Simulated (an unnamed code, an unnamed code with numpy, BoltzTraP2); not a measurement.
# BeTe: band edges, effective masses and transport, part 2 of 3

Wanted: the gap, valleys, effective masses and constant-relaxation-time transport of BeTe.

unnamed code; DFT LDA, scalar-relativistic, plane waves, PAW.

So far, gap on the ground-state mesh (eV): step 2 (a first look on a coarse mesh) 2.20; step 3 (relaxation) 2.07; step 4 (tight relaxation) 2.06. The relaxed cell has a = 3.911, c = 6.463 Å (conventional setting).

## Step 5: Bands over the whole zone

A mesh of 18×18×10 points at fixed density shows where the extrema lie and feeds the interpolation.

input.yaml reads:

```yaml
crystal:
  lattice:
    - [3.9114902498, 0.0, 0.0]
    - [-1.9557451249, 3.387449923, 0.0]
    - [0.0, 0.0, 6.4633217837]
  atoms:
    - { symbol: Be, position: [0.6666666667, 0.3333333333, 0.5008167188] }
    - { symbol: Be, position: [0.3333333333, 0.6666666667, 0.0008167188] }
    - { symbol: Te, position: [0.6666666667, 0.3333333333, 0.8741842812] }
    - { symbol: Te, position: [0.3333333333, 0.6666666667, 0.3741842812] }
kpoints:
  mp_grid: { grid: [9, 9, 4] }
  band_path:
    path:
      - [[0.0, 0.0, 0.0], [0.5, 0.0, 0.0], [0.33333333, 0.33333333, 0.0], [0.0, 0.0, 0.0], [0.0, 0.0, 0.5], [0.5, 0.0, 0.5], [0.33333333, 0.33333333, 0.5], [0.0, 0.0, 0.5]]
      - [[0.5, 0.0, 0.5], [0.5, 0.0, 0.0]]
      - [[0.33333333, 0.33333333, 0.5], [0.33333333, 0.33333333, 0.0]]
    npoints: 8
hamiltonian:
  xc: lda
scf:
  occupations: { method: gaussian, width: 0.01 }
  n_extra_bands: 10
output:
  eigenvalues: true
  boltztrap: { nscf_kmesh: [18, 18, 10] }
checkpoint:
  read: start.run
  write: ck
  compress: false
  write_wavefunctions: false
  write_every: 100000
```

Command:

```bash
dft run input.yaml --threads 2 --pin off --max-ram 5120MiB --backend cpu --events-out ev --progress --plain --runs-dir out
```

Numbers of over 12 decimals in the logs are rounded to 6 here.

What it wrote:

```text
[...]
Crystal: 4 atoms, lattice volume = 85.639 Å³
Basis set: ecut = 420 eV, 1689 PW (Γ)
Bands: 28, of which v1, the nominal top of the filled ones, is band 18 counted from 1 (17 counted from 0)
Symmetry: 12 space group operations
[...]
k-points: 36 of 324 (time reversal used)
[...]
SCF iter   3: F=-13832.286706 eV  HF=-13832.286706 eV  |F-HF|=7.64e-11  |Δ(HF+E_count)|=  8.19e-11  Δρ=8.00e-7  dr2=2.99e-10  ethr=1.73e-12  ⟨swp⟩=1.0  Hψ=2160  notcnv=0
SCF 1 converged in 3 iterations: F = -13832.286706 eV  dr2 = 2.99e-10
[...]
NSCF: frozen V_eff on 75 k-points
[...]
SCF converged after 3 iterations
Free energy (F): -13832.286706 eV
[...]
Internal energy: -13832.286706 eV  (E = F + TS)
E sigma→0 (E₀):  -13832.286706 eV
Fermi energy:    8.864838 eV
[...]
--- Band table (eV; the first three rows and the last of 36) ---
  k-point 0: bands = [... 14 lower, 6.5213, 7.6147, 7.8330, 7.8330, 10.6789, 11.1526, 11.1526, 11.3142, ... 6 higher]
  k-point 1: bands = [... 14 lower, 6.6711, 6.6711, 7.5788, 7.5788, 10.7929, 11.4124, 11.4124, 11.5040, ... 6 higher]
  k-point 2: bands = [... 14 lower, 7.0773, 7.0773, 7.0773, 7.0773, 11.1124, 11.1124, 12.0327, 12.0327, ... 6 higher]
  k-point 35: bands = [... 14 lower, 3.6623, 3.6623, 5.9947, 5.9947, 11.0981, 11.0981, 12.5412, 12.5412, ... 6 higher]
```

Elapsed: 25 s, on 2 threads of Arm Neoverse V2, shared host; peak memory 0.47 GiB.

The electronic bands at the labelled points (eV, zero at the Fermi level of the run; v1 is the highest filled band, c1 the lowest empty one):

| point | v4 | v3 | v2 | v1 | c1 | c2 | c3 | c4 |
| --- | --- | --- | --- | --- | --- | --- | --- | --- |
| Γ | -2.34 | -1.25 | -1.03 | -1.03 | 1.81 | 2.29 | 2.29 | 2.45 |
| halfway | -3.73 | -3.27 | -2.10 | -1.76 | 1.53 | 3.08 | 3.20 | 3.27 |
| M | -5.08 | -3.89 | -3.59 | -2.33 | 1.07 | 2.73 | 3.19 | 3.45 |
| halfway | -4.98 | -4.65 | -3.70 | -3.29 | 1.66 | 2.62 | 4.26 | 4.65 |
| K | -5.58 | -4.22 | -4.22 | -4.15 | 1.03 | 5.04 | 5.04 | 5.58 |
| halfway | -4.48 | -3.50 | -2.42 | -2.30 | 2.42 | 2.76 | 3.32 | 3.60 |
| Γ | -2.34 | -1.25 | -1.03 | -1.03 | 1.81 | 2.29 | 2.29 | 2.45 |
| halfway | -2.19 | -2.19 | -1.29 | -1.29 | 1.93 | 2.55 | 2.55 | 2.64 |
| A | -1.79 | -1.79 | -1.79 | -1.79 | 2.25 | 2.25 | 3.17 | 3.17 |
| halfway | -3.52 | -3.52 | -2.65 | -2.65 | 1.92 | 1.92 | 3.79 | 3.79 |
| L | -3.26 | -3.26 | -3.25 | -3.25 | 1.36 | 1.36 | 2.35 | 2.35 |
| halfway | -4.36 | -4.36 | -2.98 | -2.98 | 1.98 | 1.98 | 3.35 | 3.35 |
| H | -5.20 | -5.20 | -2.87 | -2.87 | 2.23 | 2.23 | 3.68 | 3.68 |
| halfway | -3.57 | -3.57 | -3.16 | -3.16 | 2.76 | 2.76 | 3.46 | 3.46 |
| A | -1.79 | -1.79 | -1.79 | -1.79 | 2.25 | 2.25 | 3.17 | 3.17 |
| jump to L | -3.26 | -3.26 | -3.25 | -3.25 | 1.36 | 1.36 | 2.35 | 2.35 |
| halfway | -4.38 | -3.72 | -3.13 | -2.65 | 1.23 | 1.57 | 2.98 | 3.78 |
| M | -5.08 | -3.89 | -3.59 | -2.33 | 1.07 | 2.73 | 3.19 | 3.45 |
| jump to H | -5.20 | -5.20 | -2.87 | -2.87 | 2.23 | 2.23 | 3.68 | 3.68 |
| halfway | -5.72 | -4.52 | -3.51 | -3.51 | 1.81 | 3.33 | 3.33 | 5.57 |
| K | -5.58 | -4.22 | -4.22 | -4.15 | 1.03 | 5.04 | 5.04 | 5.58 |

The path shows an indirect gap of 2.06 eV (valence top at Γ, conduction bottom at K). The least direct gap is 2.85 eV.

## Step 6: Effective masses

The curvature is taken from levels at small steps around each extremum, in 13 directions and at two step lengths.

input.yaml, the sections that differ from step 5:

```yaml
kpoints:
  mp_grid: { grid: [9, 9, 4] }
output:
  eigenvalues: true
  eigenstates:
    kpoints:
      - [0.333333333, 0.333333333, 0.0]
      - [0.338313597, 0.330843201, 0.0]
      - [0.333333333, 0.337646369, 0.0]
      - [0.333333333, 0.333333333, 0.008229357]
      - [0.336854912, 0.334622321, 0.0]
      - [0.336854912, 0.328522768, 0.0]
      - [0.336854912, 0.331572544, 0.005819034]
      - [0.336854912, 0.331572544, -0.005819034]
      [... 204 more points cut here ...]
# crystal, hamiltonian, scf, checkpoint: as in step 5
```

What it wrote:

```text
[...]
Crystal: 4 atoms, lattice volume = 85.639 Å³
Basis set: ecut = 420 eV, 1689 PW (Γ)
Bands: 28, of which v1, the nominal top of the filled ones, is band 18 counted from 1 (17 counted from 0)
Symmetry: 12 space group operations
[...]
k-points: 36 of 324 (time reversal used)
[...]
SCF iter   3: F=-13832.286706 eV  HF=-13832.286706 eV  |F-HF|=7.64e-11  |Δ(HF+E_count)|=  8.19e-11  Δρ=8.00e-7  dr2=2.99e-10  ethr=1.73e-12  ⟨swp⟩=1.0  Hψ=2160  notcnv=0
SCF 1 converged in 3 iterations: F = -13832.286706 eV  dr2 = 2.99e-10
[...]
SCF converged after 3 iterations
Free energy (F): -13832.286706 eV
[...]
Internal energy: -13832.286706 eV  (E = F + TS)
E sigma→0 (E₀):  -13832.286706 eV
Fermi energy:    8.864838 eV
[...]
--- Band table (eV; the first three rows and the last of 36) ---
  k-point 0: bands = [... 14 lower, 6.5213, 7.6147, 7.8330, 7.8330, 10.6789, 11.1526, 11.1526, 11.3142, ... 6 higher]
  k-point 1: bands = [... 14 lower, 6.6711, 6.6711, 7.5788, 7.5788, 10.7929, 11.4124, 11.4124, 11.5040, ... 6 higher]
  k-point 2: bands = [... 14 lower, 7.0773, 7.0773, 7.0773, 7.0773, 11.1124, 11.1124, 12.0327, 12.0327, ... 6 higher]
  k-point 35: bands = [... 14 lower, 3.6623, 3.6623, 5.9947, 5.9947, 11.0981, 11.0981, 12.5412, 12.5412, ... 6 higher]
```

Run time: 22 s. Hardware: 2 threads; peak memory 0.47 GiB; 44 s of CPU time.

Numbers from this step:

```
gap                             : 2.064 eV
least direct gap at the extrema : 2.846 eV
```

Principal masses from central differences at 0.008 and 0.03 1/Å; none where several bands meet, where no mass tensor could be fitted or where the gap at the point is too small for a parabola. Band extrema:

| band | point | k1 | k2 | k3 | valleys in the zone | degeneracy | E - E_VBM (eV) | direct gap there (eV) | m1 (m_e) | m2 (m_e) | m3 (m_e) | DOS mass of one valley (m_e) | conductivity mass (m_e) | non-parabolicity (1/eV) |
| --- | --- | --- | --- | --- | --- | --- | --- | --- | --- | --- | --- | --- | --- | --- |
| conduction | K | 0.3333 | 0.3333 | 0 | 2 | 1 | 2.064 | 5.182 | 0.265 | 0.448 | 0.448 | 0.376 | 0.364 | - |
| conduction | M | 0 | -0.5 | 0 | 3 | 1 | 2.099 | 3.399 | 0.143 | 1.34 | 1.47 | 0.656 | 0.356 | - |
| conduction | Γ | 0 | 0 | 0 | 1 | 1 | 2.846 | 2.846 | 0.195 | 0.195 | 1.94 | 0.419 | 0.278 | - |
| valence | Γ | 0 | 0 | 0 | 1 | 2 | 0 | 2.846 | - | - | - | - | - | - |

Cartesian directions of the cell. Directional masses, by row:

| band | point | branch from the edge | offset from the edge (eV) | m along 100 (m_e) | m along 010 (m_e) | m along 001 (m_e) | m along 110 (m_e) | m along 101 (m_e) | m along 011 (m_e) | m along 111 (m_e) |
| --- | --- | --- | --- | --- | --- | --- | --- | --- | --- | --- |
| conduction | K | 1 | 0 | 0.448 | 0.448 | 0.265 | 0.448 | 0.333 | 0.333 | 0.364 |
| conduction | M | 1 | 0 | 0.143 | 1.47 | 1.34 | 0.261 | 0.258 | 1.41 | 0.356 |
| conduction | Γ | 1 | 0 | 0.195 | 0.195 | 1.95 | 0.195 | 0.354 | 0.354 | 0.278 |
| valence | Γ | 1 | 0 | 0.848 | 0.855 | 0.782 | 0.851 | 0.814 | 0.815 | 0.826 |
| valence | Γ | 2 | 0 | 0.159 | 0.159 | 0.782 | 0.159 | 0.264 | 0.264 | 0.216 |

The band alignment (eV, zero at the valence-band maximum):

|  | energy (eV) |
| --- | --- |
| conduction K | 2.06 |
| conduction M | 2.10 |
| conduction Γ | 2.85 |
| valence Γ | 0.00 |
| valence Γ | 0.00 |

The refined gap is 2.064 eV, within a few meV of the value on the ground-state mesh. Spin–orbit coupling is left out, and with these heavy atoms it can move the edges and change the masses.

## Step 7: Transport from the interpolated bands

The bands are interpolated by star functions and summed on a fine mesh. With rigid bands and one relaxation time τ, the Seebeck coefficient is free of τ and the conductivities scale with it.

This step: DFT LDA, scalar-relativistic, plane waves, PAW (unnamed code with numpy post-processing).

This step gave:

```yaml
hole_density_of_states_mass_at_300_k: 0.912 m_e, all valleys
electron_density_of_states_mass_at_300_k: 1 m_e, all valleys; rough where light
gap_used: 2.064 eV
```

Rigid bands, constant relaxation time; rows that the mesh does not resolve are left out; y agrees with x. Transport, by row, the first 40 of 48 rows:

| T (K) | doping (cm^-3, + holes) | mu - E_VBM (eV) | S x (uV/K) | S z (uV/K) | sigma/tau x (1/(Ω m s)) | sigma/tau z (1/(Ω m s)) | kappa_e/tau x (W/(m K s)) | kappa_e/tau z (W/(m K s)) | S² sigma/tau x (W/(m K² s)) | S² sigma/tau z (W/(m K² s)) | R_H, B along z (cm³/C) | Lorenz number (1e-8 V²/K²) | conductivity mass (m_e) | minority/majority carriers | mean S with tau ~ 1/DOS (uV/K) |
| --- | --- | --- | --- | --- | --- | --- | --- | --- | --- | --- | --- | --- | --- | --- | --- |
| 300 | -1.00e21 | 2.258 | -78.7 | -73.3 | 9.16e19 | 3.69e19 | 6.12e14 | 2.56e14 | 5.67e11 | 1.99e11 | -0.00225 | 2.24 | 0.384 | 2.60e-40 | -43 |
| 300 | -3.00e20 | 2.17 | -131.1 | -111.5 | 2.68e19 | 1.26e19 | 1.92e14 | 9.09e13 | 4.61e11 | 1.56e11 | -0.00865 | 2.39 | 0.383 | 2.50e-38 | -64.9 |
| 300 | -1.00e20 | 2.116 | -199.9 | -162.5 | 8.47e18 | 4.77e18 | 5.87e13 | 3.29e13 | 3.39e11 | 1.26e11 | -0.0298 | 2.31 | 0.389 | 6.20e-37 | -115.2 |
| 300 | -3.00e19 | 2.074 | -291.1 | -237.8 | 2.44e18 | 1.63e18 | 1.71e13 | 1.08e13 | 2.07e11 | 9.21e10 | -0.109 | 2.31 | 0.389 | 1.00e-35 | -172.7 |
| 300 | -1.00e19 | 2.042 | -380.5 | -320.3 | 8.01e17 | 5.78e17 | 5.72e12 | 3.77e12 | 1.16e11 | 5.93e10 | -0.341 | 2.33 | 0.388 | 1.10e-34 | -246.4 |
| 300 | -3.00e18 | 2.009 | -481.9 | -418.9 | 2.39e17 | 1.78e17 | 1.72e12 | 1.15e12 | 5.54e10 | 3.13e10 | -1.16 | 2.34 | 0.387 | 1.30e-33 | -341.7 |
| 300 | -1.00e18 | 1.98 | -575.9 | -512 | 7.94e16 | 5.99e16 | 5.75e11 | 3.87e11 | 2.63e10 | 1.57e10 | -3.48 | 2.34 | 0.387 | 1.20e-32 | -433.9 |
| 300 | -1.00e17 | 1.921 | -773.9 | -709.7 | 7.93e15 | 6.01e15 | 5.76e10 | 3.89e10 | 4.75e9 | 3.03e9 | -34.9 | 2.35 | 0.386 | 1.20e-30 | -631.2 |
| 300 | 1.00e17 | 0.1392 | 677.7 | 672.2 | 5.55e15 | 3.46e15 | 3.01e10 | 2.03e10 | 2.55e9 | 1.56e9 | 121 | 1.84 | 0.581 | 1.20e-30 | 631 |
| 300 | 1.00e18 | 0.0793 | 479.5 | 474.2 | 5.55e16 | 3.46e16 | 3.02e11 | 2.03e11 | 1.28e10 | 7.77e9 | 12.1 | 1.85 | 0.581 | 1.20e-32 | 433 |
| 300 | 3.00e18 | 0.05 | 385.4 | 380.5 | 1.67e17 | 1.04e17 | 9.10e11 | 6.12e11 | 2.48e10 | 1.50e10 | 4 | 1.86 | 0.581 | 1.20e-33 | 339.2 |
| 300 | 1.00e19 | 0.0159 | 283.6 | 280.1 | 5.57e17 | 3.43e17 | 3.08e12 | 2.07e12 | 4.48e10 | 2.69e10 | 1.18 | 1.88 | 0.58 | 1.00e-34 | 238.7 |
| 300 | 3.00e19 | -0.021 | 194.6 | 194.7 | 1.68e18 | 1.01e18 | 9.60e12 | 6.39e12 | 6.35e10 | 3.84e10 | 0.378 | 1.95 | 0.581 | 8.00e-36 | 152.9 |
| 300 | 1.00e20 | -0.0794 | 110.3 | 117.9 | 5.49e18 | 3.33e18 | 3.45e13 | 2.28e13 | 6.68e10 | 4.63e10 | 0.102 | 2.14 | 0.591 | 2.50e-37 | 76.8 |
| 300 | 3.00e20 | -0.172 | 60.5 | 73.6 | 1.52e19 | 1.04e19 | 1.07e14 | 7.71e13 | 5.57e10 | 5.61e10 | 0.0278 | 2.38 | 0.621 | 2.30e-39 | 34 |
| 300 | 1.00e21 | -0.3526 | 34 | 40 | 4.63e19 | 4.12e19 | 3.34e14 | 2.93e14 | 5.36e10 | 6.58e10 | 0.00722 | 2.39 | 0.632 | 6.50e-43 | 17.7 |
| 600 | -1.00e21 | 2.24 | -131.8 | -127.6 | 8.91e19 | 3.63e19 | 1.05e15 | 4.68e14 | 1.55e12 | 5.92e11 | -0.00225 | 2 | 0.394 | 9.50e-21 | -84.9 |
| 600 | -3.00e20 | 2.136 | -215.4 | -198.1 | 2.68e19 | 1.18e19 | 3.26e14 | 1.56e14 | 1.24e12 | 4.64e11 | -0.0081 | 2.06 | 0.388 | 2.40e-19 | -135.6 |
| 600 | -1.00e20 | 2.064 | -300.9 | -274.2 | 8.80e18 | 4.18e18 | 1.09e14 | 5.56e13 | 7.97e11 | 3.14e11 | -0.0256 | 2.1 | 0.388 | 2.90e-18 | -204.6 |
| 600 | -3.00e19 | 1.995 | -400.8 | -368.9 | 2.62e18 | 1.30e18 | 3.29e13 | 1.73e13 | 4.21e11 | 1.76e11 | -0.0876 | 2.12 | 0.388 | 3.60e-17 | -294.7 |
| 600 | -1.00e19 | 1.937 | -494.3 | -460.6 | 8.71e17 | 4.37e17 | 1.10e13 | 5.83e12 | 2.13e11 | 9.27e10 | -0.265 | 2.12 | 0.388 | 3.40e-16 | -384.6 |
| 600 | -3.00e18 | 1.874 | -597.7 | -563.2 | 2.61e17 | 1.32e17 | 3.29e12 | 1.76e12 | 9.32e10 | 4.18e10 | -0.887 | 2.13 | 0.388 | 3.80e-15 | -486.5 |
| 600 | -1.00e18 | 1.817 | -692.2 | -657.6 | 8.70e16 | 4.40e16 | 1.10e12 | 5.86e11 | 4.17e10 | 1.90e10 | -2.66 | 2.13 | 0.388 | 3.40e-14 | -580.7 |
| 600 | -1.00e17 | 1.698 | -890.6 | -855.9 | 8.69e15 | 4.40e15 | 1.10e11 | 5.86e10 | 6.90e9 | 3.22e9 | -26.6 | 2.13 | 0.388 | 3.40e-12 | -778.9 |
| 600 | 1.00e17 | 0.3329 | 768.1 | 781.6 | 5.36e15 | 3.44e15 | 6.05e10 | 4.63e10 | 3.17e9 | 2.10e9 | 103 | 1.97 | 0.597 | 3.40e-12 | 717 |
| 600 | 1.00e18 | 0.2136 | 569.8 | 583.4 | 5.36e16 | 3.44e16 | 6.06e11 | 4.64e11 | 1.74e10 | 1.17e10 | 10.2 | 1.97 | 0.597 | 3.40e-14 | 518.8 |
| 600 | 3.00e18 | 0.1562 | 475.4 | 489.1 | 1.61e17 | 1.03e17 | 1.82e12 | 1.39e12 | 3.64e10 | 2.47e10 | 3.41 | 1.97 | 0.597 | 3.80e-15 | 424.5 |
| 600 | 1.00e19 | 0.0919 | 372.6 | 386.8 | 5.35e17 | 3.44e17 | 6.09e12 | 4.66e12 | 7.43e10 | 5.15e10 | 1.01 | 1.98 | 0.597 | 3.30e-16 | 322.1 |
| 600 | 3.00e19 | 0.0295 | 280.6 | 296.1 | 1.60e18 | 1.03e18 | 1.85e13 | 1.41e13 | 1.26e11 | 9.06e10 | 0.332 | 2.01 | 0.599 | 3.20e-17 | 231.1 |
| 600 | 1.00e20 | -0.0517 | 186.4 | 204.8 | 5.23e18 | 3.47e18 | 6.37e13 | 4.86e13 | 1.82e11 | 1.46e11 | 0.0934 | 2.1 | 0.607 | 2.00e-18 | 139.6 |
| 600 | 3.00e20 | -0.1565 | 116.6 | 136.9 | 1.49e19 | 1.09e19 | 1.97e14 | 1.55e14 | 2.03e11 | 2.04e11 | 0.0274 | 2.25 | 0.622 | 8.90e-20 | 74.6 |
| 600 | 1.00e21 | -0.3442 | 66.2 | 77.5 | 4.59e19 | 4.10e19 | 6.37e14 | 5.68e14 | 2.01e11 | 2.46e11 | 0.00725 | 2.31 | 0.637 | 7.10e-22 | 36.8 |
| 900 | -1.00e21 | 2.213 | -168.9 | -170.9 | 8.62e19 | 3.58e19 | 1.38e15 | 6.71e14 | 2.46e12 | 1.05e12 | -0.00231 | 1.83 | 0.406 | 4.90e-14 | -121.4 |
| 900 | -3.00e20 | 2.085 | -263.2 | -256.1 | 2.62e19 | 1.13e19 | 4.18e14 | 2.11e14 | 1.81e12 | 7.39e11 | -0.00792 | 1.83 | 0.399 | 8.40e-13 | -192.4 |
| 900 | -1.00e20 | 1.989 | -354.2 | -342.4 | 8.72e18 | 3.85e18 | 1.40e14 | 7.25e13 | 1.09e12 | 4.52e11 | -0.0242 | 1.84 | 0.397 | 8.80e-12 | -272.9 |
| 900 | -3.00e19 | 1.891 | -456.5 | -442.6 | 2.61e18 | 1.17e18 | 4.23e13 | 2.20e13 | 5.45e11 | 2.29e11 | -0.0815 | 1.85 | 0.396 | 1.00e-10 | -370.6 |
| 900 | -1.00e19 | 1.805 | -550.7 | -536.2 | 8.71e17 | 3.91e17 | 1.41e13 | 7.38e12 | 2.64e11 | 1.12e11 | -0.245 | 1.85 | 0.396 | 9.40e-10 | -463.4 |
| 900 | -3.00e18 | 1.711 | -654.3 | -639.6 | 2.61e17 | 1.18e17 | 4.23e12 | 2.22e12 | 1.12e11 | 4.81e10 | -0.818 | 1.85 | 0.396 | 1.00e-8 | -566.4 |
| 900 | -1.00e18 | 1.626 | -748.9 | -734.1 | 8.71e16 | 3.92e16 | 1.41e12 | 7.40e11 | 4.88e10 | 2.11e10 | -2.45 | 1.85 | 0.396 | 9.40e-8 | -660.9 |
| 900 | -1.00e17 | 1.447 | -947.3 | -932.5 | 8.71e15 | 3.92e15 | 1.41e11 | 7.42e10 | 7.81e9 | 3.41e9 | -24.5 | 1.86 | 0.396 | 9.50e-6 | -859.2 |

Mean of the diagonal. Table of Seebeck coefficient by p-type doping:

| p-type doping (cm^-3) | 300 K (μV/K) | 600 K (μV/K) | 900 K (μV/K) |
| --- | --- | --- | --- |
| 1.0e17 | 676 | 773 | 835 |
| 1.0e18 | 478 | 574 | 637 |
| 3.0e18 | 384 | 480 | 542 |
| 1.0e19 | 282 | 377 | 439 |
| 3.0e19 | 195 | 286 | 346 |
| 1.0e20 | 113 | 192 | 249 |
| 3.0e20 | 64.8 | 123 | 169 |
| 1.0e21 | 36 | 70 | 100 |

Table of density of states by energy, zero at the valence-band maximum; read off at these points:

| energy (eV) | density of states (states/eV/cell) |
| --- | --- |
| -1.50 | 2.51 |
| -1.40 | 2.31 |
| -1.30 | 2.10 |
| -1.20 | 1.65 |
| -1.10 | 1.44 |
| -1.00 | 1.27 |
| -0.90 | 1.12 |
| -0.80 | 0.99 |
| -0.70 | 0.791 |
| -0.60 | 0.650 |
| -0.50 | 0.514 |
| -0.40 | 0.469 |
| -0.30 | 0.366 |
| -0.20 | 0.262 |
| -0.10 | 0.163 |
| 0.00 | 0.02 |
| 0.10 | 0 |
| 0.20 | 0 |
| 0.30 | 0 |
| 0.40 | 0 |
| 0.50 | 0 |
| 0.60 | 0 |
| 0.70 | 0 |
| 0.80 | 0 |
| 0.90 | 0 |
| 1.00 | 0 |
| 1.10 | 0 |
| 1.20 | 0 |
| 1.30 | 0 |
| 1.40 | 0 |
| 1.50 | 0 |
| 1.60 | 0 |
| 1.70 | 0 |
| 1.80 | 0 |
| 1.90 | 0 |
| 2.00 | 0 |
| 2.10 | 0.111 |
| 2.20 | 0.469 |
| 2.30 | 1.16 |
| 2.40 | 1.24 |
| 2.50 | 1.55 |
| 2.60 | 1.55 |
| 2.70 | 1.79 |
| 2.80 | 2.15 |
| 2.90 | 2.54 |
| 3.00 | 2.7 |
| 3.02 | 3.03 |
| 3.10 | 2.69 |
| 3.16 | 3.27 |
| 3.20 | 3.02 |
| 3.30 | 2.65 |
| 3.40 | 2.24 |
| 3.50 | 2.33 |

Settings: bands on 18×18×10 points, 1429 star functions (5 a point), sums on 108×108×55; no shift of the gap.

The thermal density-of-states mass of electrons, 1 mₑ, differs from 0.60 mₑ from the curvature and the valley count: further valleys within a few kT add their states.

(Part 2 of 3 ends here.)

[Launcher and loader lines and one remark on files are left out of these logs.]

[Logs are printed without paths, hosts, clocks, repeated set-up lines and the standing remarks that a program may print on its own settings, such as how far it seeks lower states.]

[Hosts, paths, dates, database ids (printed as entryN), source tags and the programs' standing remarks are cut or masked in the printed files.]
